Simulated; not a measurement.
## Magnetic state of CaMn2As2 from several starts

Wanted: the moments of CaMn2As2 and the energy of each order that was tried.

Method: PBE; plane-wave spin-polarised DFT, collinear, PAW, self-consistent single point; PAW set soft_1.

## Step 1: Starting point

The structure is trigonal, space group P-3m1 (No. 164). The conventional cell has a = 4.000 Å, b = 4.000 Å, c = 6.996 Å, α = 90.00°, β = 90.00°, γ = 120.00°. Nearest to Ca lie 6 As at 2.99 Å. Nearest to Mn lie 4 As at 2.41 to 2.44 Å. As has 4 Mn at 2.41 to 2.44 Å and 3 Ca at 2.99 Å nearest. Farther neighbours are not listed.

## Step 2: Start 1: ferro ++

A self-consistent run from these starting moments shows which magnetic state they lead to.

All moments start parallel, the simplest order.

File input.yaml:

```yaml
crystal:
  lattice:
    - [4.0003377127, 0.0, 0.0]
    - [-2.0001688564, 3.4643940829, 0.0]
    - [0.0, 0.0, 6.995535]
  atoms:
    - { symbol: Ca, position: [0.0, 0.0, 0.0] }
    - { symbol: Mn, position: [0.33333333, 0.66666667, 0.615869], spin: 3.5 }
    - { symbol: Mn, position: [0.66666667, 0.33333333, 0.384131], spin: 3.5 }
    - { symbol: As, position: [0.66666667, 0.33333333, 0.729099] }
    - { symbol: As, position: [0.33333333, 0.66666667, 0.270901] }
magnetization:
  spin_polarized: true
kpoints:
  mp_grid: { grid: [10, 10, 6] }
hamiltonian:
  xc: pbe
  pseudopotentials: { kind: paw, paw: { folder: soft_1 } }
scf:
  occupations: { method: fermi_dirac, width: 0.05 }
  lower_state_search: "off"
checkpoint:
  write: ground.run
  compress: false
  write_wavefunctions: false
  write_every: 100000
output:
  write_density: true
  write_potential: true
  elf: true
  volumetric_format: npy
```

Started as:

```bash
$ dft run input.yaml --threads 4 --pin off --max-ram 8192MiB --backend cpu --events-out ev --progress --plain --runs-dir out
```

Numbers of over 12 decimals in the logs are rounded to 6 here.

The log of the run:

```text
Engine: dft, aarch64-unknown-linux-gnu
Pseudopotentials: kind: paw
Pseudopotential: Ca, paw, valence charge 10, recommended cutoff 420 eV (normal), soft_1/Ca.paw
Pseudopotential: Mn, paw, valence charge 15, recommended cutoff 420 eV (normal), soft_1/Mn.paw
Pseudopotential: As, paw, valence charge 15, recommended cutoff 420 eV (normal), soft_1/As.paw
Functional definition: PBE
  parameter kappa = 0.804
  parameter beta = 0.066725
  exchange = pbe_x(kappa = kappa, mu = beta*pi^2/3)
  correlation = pbe_c(beta = beta)
Crystal: 5 atoms, lattice volume = 96.949 Å³
Basis set: ecut = 420 eV, 1919 PW (Γ)
Bands: 47, of which v1, the nominal top of the filled ones, is band 35 counted from 1 (34 counted from 0)
Symmetry: 12 space group operations
Space group: P-3m1 (ITA 164), of the structure as read, at distance tolerance 4.6e-5 Å
Magnetic group: BNS 164.85 (UNI 1315), of the structure as read, at distance tolerance 4.6e-5 Å
k-points: 72 of 600
Non-local potential: Ca, projectors of the file, l = 0: 3, l = 1: 2, l = 2: 2
Non-local potential: Mn, projectors of the file, l = 0: 3, l = 1: 2, l = 2: 3, l = 3: 1
Non-local potential: As, projectors of the file, l = 0: 2, l = 1: 2, l = 2: 3, l = 3: 1
PAW form: soft (Blöchl's): semilocal exchange-correlation on the pseudo side does not see the compensation charge
PAW one-centre angular grid: Ca, 110 points (default); XC on 64 Gauss nodes
PAW one-centre angular grid: Mn, 590 points (default); XC on 64 Gauss nodes
PAW one-centre angular grid: As, 590 points (default); XC on 64 Gauss nodes
Initial density: superposition of atomic densities (chi_scale 0.1, normalization cell, long waves kept (reshape's long-wave potential 0.10 eV rms))
Starting moments: Σ|m| = 7 μB on 2 of 5 sites
Initial wavefunctions: pseudopotential atomic-orbital guess
Functional: x = pbe(κ = 0.804, μ = 0.219515), c = pbe(β = 0.066725)
SCF iter   1: F=—  HF=-19330.915896 eV  |F-HF|=—  |Δ(HF+E_count)|=         —  Δρ=6.75e-2 (↑3.56e-2 ↓6.75e-2)  dr2=1.05e1  dr2_m=4.35e-1  M=5.329 μB ∫|m|=6.147 μB  β_m=0.30  ethr=3.10e-3  ⟨swp⟩=8.5  Hψ=29864  notcnv=0  defer=6
preconditioner: auto → Kerker (q_TF=auto, 2.584 Å⁻¹)  [metal: Δε(μ)=0.007 eV  Ē_g=6.466 eV  σ=0.050 eV  W_gap=0.03  n_scr=34 (ndim 8)  ℏωp=19.2 eV  f_vac=0.000  D(μ)=4.36/eV (n_scr^D=36)]
spin=Collinear: Kerker preconditioning applied to the charge; magnetization (m = ρ↑ − ρ↓) channel mixes plain (no charge-response kernel on spin).
SCF iter   2: F=—  HF=-19329.713402 eV  |F-HF|=—  |Δ(HF+E_count)|=    1.20e0  Δρ=2.82e-2 (↑2.82e-2 ↓2.30e-2)  dr2=2.59e0  dr2_m=2.99e-1  M=5.750 μB ∫|m|=6.424 μB  β_m=0.30  ethr=3.10e-3  ⟨swp⟩=3.1  Hψ=13378  notcnv=0  defer=318
Mixer restart at iter 2: flushing history
spin-set hold released at iteration 2 (the charge has settled, or the pull on large starting moments outlasts its swing): the magnetisation degrees of freedom join the quasi-Newton model from the next iteration; the mixer history was flushed
SCF iter   3: F=—  HF=-19329.409609 eV  |F-HF|=—  |Δ(HF+E_count)|=   3.04e-1  Δρ=2.42e-2 (↑1.66e-2 ↓2.42e-2)  dr2=1.21e0  dr2_m=2.14e-1  M=5.593 μB ∫|m|=6.287 μB  β_m=0.59  ethr=3.10e-3  ⟨swp⟩=2.2  Hψ=8358  notcnv=0  defer=404
SCF iter   4: F=—  HF=-19329.311228 eV  |F-HF|=—  |Δ(HF+E_count)|=   9.84e-2  Δρ=2.81e-2 (↑2.81e-2 ↓8.52e-3)  dr2=1.42e0  dr2_m=1.13e-1  M=5.432 μB ∫|m|=6.059 μB  β_m=0.53  ethr=1.72e-3  ⟨swp⟩=3.2  Hψ=10312  notcnv=0  defer=404
SCF iter   5: F=—  HF=-19329.156955 eV  |F-HF|=—  |Δ(HF+E_count)|=   1.54e-1  Δρ=5.68e-3 (↑5.68e-3 ↓2.35e-3)  dr2=6.68e-2  dr2_m=5.99e-3  M=5.296 μB ∫|m|=5.935 μB  β_m=0.68  ethr=1.72e-3  ⟨swp⟩=2.7  Hψ=10139  notcnv=0  defer=581
SCF iter   6: F=—  HF=-19329.157110 eV  |F-HF|=—  |Δ(HF+E_count)|=   1.55e-4  Δρ=3.46e-3 (↑3.46e-3 ↓1.34e-3)  dr2=2.81e-2  dr2_m=1.67e-3  M=5.269 μB ∫|m|=5.890 μB  β_m=0.73  ethr=9.54e-5  ⟨swp⟩=2.0  Hψ=7259  notcnv=0  defer=581
SCF iter   7: F=—  HF=-19329.155299 eV  |F-HF|=—  |Δ(HF+E_count)|=   1.81e-3  Δρ=1.07e-3 (↑5.90e-4 ↓1.07e-3)  dr2=3.53e-3  dr2_m=9.68e-5  M=5.241 μB ∫|m|=5.859 μB  β_m=0.86  ethr=4.01e-5  ⟨swp⟩=2.3  Hψ=9017  notcnv=0  defer=581
SCF iter   8: F=—  HF=-19329.155656 eV  |F-HF|=—  |Δ(HF+E_count)|=   3.57e-4  Δρ=7.33e-4 (↑7.33e-4 ↓5.75e-4)  dr2=1.91e-3  dr2_m=1.03e-5  M=5.231 μB ∫|m|=5.845 μB  β_m=0.79  ethr=5.04e-6  ⟨swp⟩=2.0  Hψ=7955  notcnv=0  defer=581
SCF iter   9: F=—  HF=-19329.155406 eV  |F-HF|=—  |Δ(HF+E_count)|=   2.50e-4  Δρ=2.03e-4 (↑1.80e-4 ↓2.03e-4)  dr2=1.55e-4  dr2_m=4.32e-7  M=5.228 μB ∫|m|=5.839 μB  β_m=0.90  ethr=2.73e-6  ⟨swp⟩=2.0  Hψ=9928  notcnv=0  defer=581
SCF iter  10: F=—  HF=-19329.155427 eV  |F-HF|=—  |Δ(HF+E_count)|=   2.11e-5  Δρ=5.43e-5 (↑3.33e-5 ↓5.43e-5)  dr2=1.50e-5  dr2_m=3.78e-7  M=5.227 μB ∫|m|=5.839 μB  β_m=0.95  ethr=2.21e-7  ⟨swp⟩=2.0  Hψ=7558  notcnv=0  defer=581
SCF iter  11: F=—  HF=-19329.155434 eV  |F-HF|=—  |Δ(HF+E_count)|=   6.42e-6  Δρ=2.84e-5 (↑1.59e-5 ↓2.84e-5)  dr2=5.11e-6  dr2_m=5.48e-8  M=5.227 μB ∫|m|=5.839 μB  β_m=0.97  ethr=2.14e-8  ⟨swp⟩=2.7  Hψ=10385  notcnv=0  defer=581
SCF iter  12: F=—  HF=-19329.155434 eV  |F-HF|=—  |Δ(HF+E_count)|=   1.55e-7  Δρ=9.76e-6 (↑7.26e-6 ↓9.76e-6)  dr2=6.78e-7  dr2_m=2.74e-9  M=5.227 μB ∫|m|=5.839 μB  β_m=0.94  ethr=7.30e-9  ⟨swp⟩=2.0  Hψ=7187  notcnv=0  defer=581
SCF iter  13: F=—  HF=-19329.155434 eV  |F-HF|=—  |Δ(HF+E_count)|=   5.16e-8  Δρ=4.88e-6 (↑4.88e-6 ↓4.50e-6)  dr2=1.34e-7  dr2_m=2.21e-10  M=5.227 μB ∫|m|=5.840 μB  β_m=0.91  ethr=9.68e-10  ⟨swp⟩=1.3  Hψ=6262  notcnv=0  defer=581
SCF iter  14: F=-19329.155434 eV  HF=-19329.155434 eV  |F-HF|=8.04e-9  |Δ(HF+E_count)|=   8.84e-9  Δρ=1.72e-6 (↑1.72e-6 ↓1.35e-6)  dr2=9.38e-9  dr2_m=5.39e-11  M=5.227 μB ∫|m|=5.840 μB  ethr=1.43e-10  ⟨swp⟩=8.5  Hψ=19767  notcnv=0
SCF 1 converged in 14 iterations: F = -19329.155434 eV  dr2 = 9.38e-9
  greatest PAW one-centre occupation: 1.000 electrons in one spin orbital (limit 2), on the Mn atom at site 2 (counted from 0), in its partial waves of l = 0
SCF converged after 14 iterations
Magnetization: 5.2274 μB (37.6137 up, 32.3863 down)
Absolute magnetization: 5.8380 μB (∫|ρ↑−ρ↓|, with the PAW one-centre terms)
Spin contamination: 0.2029 ħ² per cell (⟨S²⟩ above its minimum at these occupations)
Per-site moments (μB) at R_I (Å): [(-0.000852472, 1.232376), (2.514890, 0.995460), (2.514890, 0.995460), (-0.089582, 0.995460), (-0.089582, 0.995460)]
Free energy (F): -19329.155434 eV
Harris-Foulkes:  -19329.155434 eV  (|F-HF|=8.04e-9)
Internal energy: -19329.126025 eV  (E = F + TS)
E sigma→0 (E₀):  -19329.140729 eV
Entropy (-TS):   -0.029409 eV (-5.882 meV/atom)
Fermi energy:    10.995201 eV
--- Per-component energies (eV) ---
  E_band       = -1135.202355
  E_kinetic    = 1088.536347
  E_local      = -10445.282748  (includes V_loc(G=0)·N_el)
  E_nonlocal   = 227.348436
  E_hartree    = 4792.629822
  E_xc         = -487.759175
  E_vxc        = -586.491671  (∫ρ·V_xc dr)
  E_paw        = -7551.708971  (= ΣΔE_a)
  E_vpaw       = -1004.564907  (= ΣTr[D̂ρ^β])
  E_aug_tail   = 0.000185  (compensation charges beyond the density's cutoff)
  E_ewald      = -6952.889922
  E_smearing   = -0.029409  (= −TS)
  E_closure    = 0.000000  (closes the sum)
  Σ components = -19329.155434   (vs F -19329.155434, Δ=0.00e0)
--- Band table (eV; the first three rows and the last of 144) ---
  k-point 0 ↑: bands = [... 31 lower, 9.0243, 9.5420, 9.9613, 9.9613, 11.8534, 11.8534, 12.8818, 12.9056, ... 8 higher]
  k-point 1 ↑: bands = [... 31 lower, 9.0442, 9.5358, 9.9460, 9.9460, 11.8927, 11.8927, 12.0104, 13.0856, ... 8 higher]
  k-point 2 ↑: bands = [... 31 lower, 9.0853, 9.5233, 9.9145, 9.9145, 11.4033, 12.0001, 12.0001, 12.7637, ... 8 higher]
  k-point 71 ↓: bands = [... 31 lower, 10.8325, 10.8611, 11.0676, 11.8711, 12.2374, 12.3097, 12.7768, 12.9058, ... 8 higher]
```

Wall time 10 s (4 threads of Arm Neoverse V2, shared host); peak memory 0.81 GiB; 39 s of CPU time.

Site moment by atom:

```csv
atom,site moment (μB)
Ca1,0.00
Mn2,2.51
Mn3,2.51
As4,-0.09
As5,-0.09
```

The run ends ferromagnetic, with moments up to 2.51 μB.

Spin density in the ac plane at fractional y = 0.333, with atoms of Mn and As within 0.2 Å of it.

Values in e/Å³, 24 rows by 14 columns, each cell a mean:
```
0.0 0.0 0.0 0.0 0.0 0.0 0.0 0.0 0.0 0.0 0.0 0.0 0.0 0.0
0.0 0.0 0.0 0.0 0.0 0.0 0.0 0.0 0.0 0.0 0.0 0.0 0.0 0.0
0.0 0.0 0.0 0.0 0.0 0.0 0.0 0.0 0.0 0.0 0.0 0.0 0.0 0.0
0.0 0.0 0.0 0.0 0.0 0.0 0.0 0.0 0.0 0.0 0.0 0.0 0.0 0.0
0.0 0.0 0.0 0.0 0.0 0.0 0.0 0.0 0.0 0.0 0.0 0.0 0.0 0.0
0.0 0.0 0.0 0.0 0.0 0.0 0.0 0.0 0.0 0.0 0.0 0.0 0.0 0.0
0.0 0.0 0.0 0.0 0.0 0.0 0.0 0.0 0.0 0.0 0.0 0.0 0.0 0.0
0.0 0.0 0.1 0.0 0.0 0.0 0.0 0.0 0.0 0.0 0.0 0.0 0.0 0.0
0.0 0.1 0.1 0.1 0.0 0.0 0.0 0.0 0.0 0.0 0.0 0.0 0.0 0.0
0.0 0.0 0.1 0.1 0.0 0.0 0.0 0.0 0.0 0.0 0.0 0.0 0.0 0.0
0.0 0.0 0.0 0.0 0.0 0.0 0.0 0.0 0.0 0.0 0.0 0.0 0.0 0.0
0.0 0.0 0.0 0.0 0.0 0.0 0.0 0.0 0.2 0.3 0.2 0.1 0.0 0.0
0.0 0.0 0.0 0.0 0.0 0.0 0.1 0.1 0.5 0.9 0.6 0.2 0.1 0.0
0.0 0.0 0.0 0.0 0.0 0.0 0.2 0.5 1.9 3.3 2.3 0.9 0.2 0.1
0.0 0.0 0.0 0.0 0.0 0.0 0.2 0.7 2.9 5.0 3.5 1.3 0.3 0.1
0.0 0.0 0.0 0.0 0.0 0.0 0.2 0.4 1.5 2.7 1.9 0.7 0.2 0.1
0.0 0.0 0.0 0.0 0.0 0.0 0.1 0.2 0.5 0.8 0.6 0.3 0.1 0.0
0.0 0.0 0.0 0.0 0.0 0.0 0.0 0.1 0.2 0.2 0.2 0.1 0.0 0.0
0.0 0.0 0.0 0.0 0.0 0.0 0.0 0.0 0.1 0.1 0.1 0.0 0.0 0.0
0.0 0.0 0.0 0.0 0.0 0.0 0.0 0.0 0.0 0.0 0.0 0.0 0.0 0.0
0.0 0.0 0.0 0.0 0.0 0.0 0.0 0.0 0.0 0.0 0.0 0.0 0.0 0.0
0.0 0.0 0.0 0.0 0.0 0.0 0.0 0.0 0.0 0.0 0.0 0.0 0.0 0.0
0.0 0.0 0.0 0.0 0.0 0.0 0.0 0.0 0.0 0.0 0.0 0.0 0.0 0.0
0.0 0.0 0.0 0.0 0.0 0.0 0.0 0.0 0.0 0.0 0.0 0.0 0.0 0.0
```
Columns run along a (4.0 Å), rows up along c (7.0 Å). Atoms in or near the plane, at fractional coordinates: Mn at (0.67, 0.38), As at (0.67, 0.73).

Valence density in the ac plane at fractional y = 0.333, with atoms of Mn and As within 0.2 Å of it. It is the smooth field of the valence electrons, not physical close to the nuclei.

Ten steps, logarithmic in the rise over the least value, from '_' (0 e/Å³) to '@' (36 e/Å³), each cell a mean:
```
____________________________
____________________________
______________..........____
____________....::::::....__
____________..::++**++--....
__________..::--%%@@%%++::..
__________..::==%%@@@@**::..
__________....::**##**==::..
__________....::--==--::....
____________..............__
______________..........____
______________..::::::....__
____________..::==++++--..__
____________..==##%%##++::..
____________::==%%@@%%**::..
__________....==##%%##++::..
..............::==++==--....
__........____....::....____
____..______________________
____________________________
____________________________
____________________________
____________________________
____________________________
```
Columns run along a (4.0 Å), rows up along c (7.0 Å). Atoms in or near the plane, at fractional coordinates: Mn at (0.67, 0.38), As at (0.67, 0.73).

ELF in the ac plane at fractional y = 0.333, with atoms of Mn and As within 0.2 Å of it. It is the smooth field of the valence electrons, not physical close to the nuclei.

Ten even steps from '0' (0.04) to '9' (0.78), each cell a mean:
```
00000013555410
00000146888742
20001479999985
42114788888888
64236887534788
64236886101488
63225785100378
42113676312577
31112577666776
21012467777765
21112345444454
32123322222223
33333212454312
34443214798521
35654224899621
56665324787522
67777522454323
77777631111135
78887642111246
66666643212245
33233333222233
00000111111111
00000000111100
00000001122100
```
Columns run along a (4.0 Å), rows up along c (7.0 Å). Atoms in or near the plane, at fractional coordinates: Mn at (0.67, 0.38), As at (0.67, 0.73).

## Step 3: Order 2, typed as antiferro q=(0,1/2,0) +−−+

Wavevectors q are in fractions of the reciprocal vectors of the first cell as typed.

Now an order with opposed moments, at the same cutoff and smearing.

This order needs a doubled cell of 10 atoms.

input.yaml, the sections that differ from step 2:

```yaml
crystal:
  lattice:
    - [4.0003377127, 0.0, 0.0]
    - [-4.0003377128, 6.9287881658, 0.0]
    - [0.0, 0.0, 6.995535]
  atoms:
    - { symbol: Ca, position: [0.0, 0.0, 0.0] }
    - { symbol: Ca, position: [0.0, 0.5, 0.0] }
    - { symbol: Mn, position: [0.33333333, 0.333333335, 0.615869], spin: 3.5 }
    - { symbol: Mn, position: [0.33333333, 0.833333335, 0.615869], spin: -3.5 }
    - { symbol: Mn, position: [0.66666667, 0.166666665, 0.384131], spin: -3.5 }
    - { symbol: Mn, position: [0.66666667, 0.666666665, 0.384131], spin: 3.5 }
    - { symbol: As, position: [0.66666667, 0.166666665, 0.729099] }
    - { symbol: As, position: [0.66666667, 0.666666665, 0.729099] }
    - { symbol: As, position: [0.33333333, 0.333333335, 0.270901] }
    - { symbol: As, position: [0.33333333, 0.833333335, 0.270901] }
kpoints:
  mp_grid: { grid: [10, 5, 6] }
# magnetization, hamiltonian, scf, checkpoint: as in step 2
# output: removed
```

The log of the run:

```text
[...]
Crystal: 10 atoms, lattice volume = 193.899 Å³
Basis set: ecut = 420 eV, 3817 PW (Γ)
Bands: 93, of which v1, the nominal top of the filled ones, is band 70 counted from 1 (69 counted from 0)
Symmetry: 4 space group operations
[...]
k-points: 96 of 300
[...]
Starting moments: Σ|m| = 14 μB on 4 of 10 sites
Starting magnetic order: antiferromagnet; a translation exchanges its spin sublattices: spin-degenerate at every k-point
[...]
SCF iter   1: F=—  HF=-38662.081917 eV  |F-HF|=—  |Δ(HF+E_count)|=         —  Δρ=4.59e-2 (↑4.59e-2 ↓4.59e-2)  dr2=1.70e1  dr2_m=1.36e-1  M=0.000 μB ∫|m|=13.130 μB  β_m=0.30  ethr=3.10e-3  ⟨swp⟩=6.5  Hψ=35970  notcnv=0  defer=350
[...]
SCF iter  14: F=-38658.797535 eV  HF=-38658.797535 eV  |F-HF|=1.03e-8  |Δ(HF+E_count)|=   1.31e-8  Δρ=1.07e-6 (↑1.07e-6 ↓1.07e-6)  dr2=1.83e-8  dr2_m=5.81e-11  M=0.000 μB ∫|m|=14.711 μB  ethr=7.14e-11  ⟨swp⟩=1.9  Hψ=20665  notcnv=0
SCF 1 converged in 14 iterations: F = -38658.797535 eV  dr2 = 1.83e-8
[...]
SCF converged after 14 iterations
Magnetization: 0.0000 μB (70.0000 up, 70.0000 down)
Absolute magnetization: 14.7254 μB (∫|ρ↑−ρ↓|, with the PAW one-centre terms)
[...]
Per-site moments (μB) at R_I (Å): [(0.000884461, 1.232376), (-0.000884461, 1.232376), (3.221265, 0.995460), (-3.221265, 0.995460), (-3.221265, 0.995460), (3.221265, 0.995460), (-0.00680223, 0.995460), (0.00680223, 0.995460), (0.00680223, 0.995460), (-0.00680223, 0.995460)]
Free energy (F): -38658.797535 eV
[...]
Internal energy: -38658.762824 eV  (E = F + TS)
E sigma→0 (E₀):  -38658.780179 eV
Entropy (-TS):   -0.034711 eV (-3.471 meV/atom)
Fermi energy:    11.084264 eV
[...]
```

Run time: 24 s. Hardware: 4 threads; peak memory 2.1 GiB; 95 s of CPU time.

Site moment by atom:

```csv
atom,site moment (μB)
Ca1,0.00
Ca2,0.00
Mn3,3.22
Mn4,-3.22
Mn5,-3.22
Mn6,3.22
As7,-0.01
As8,0.01
As9,0.01
As10,-0.01
```

The run ends antiferromagnetic, with moments up to 3.22 μB, 48.7 meV an atom below the first run in free energy.

[end of part 1 of 2]

[Logs and program files are shortened in this print: banners, set-up blocks, solver, clock and traceback lines can be left out without a mark of their own.]

[Logs are printed without paths, hosts, clocks, repeated set-up lines and the standing remarks that a program may print on its own settings, such as how far it seeks lower states.]

[Hosts, paths, dates, database ids (printed as entryN), source tags and the programs' standing remarks are cut or masked in the printed files.]

[Where a cell is said to come from a database of computed structures, the database is the Materials Project.]
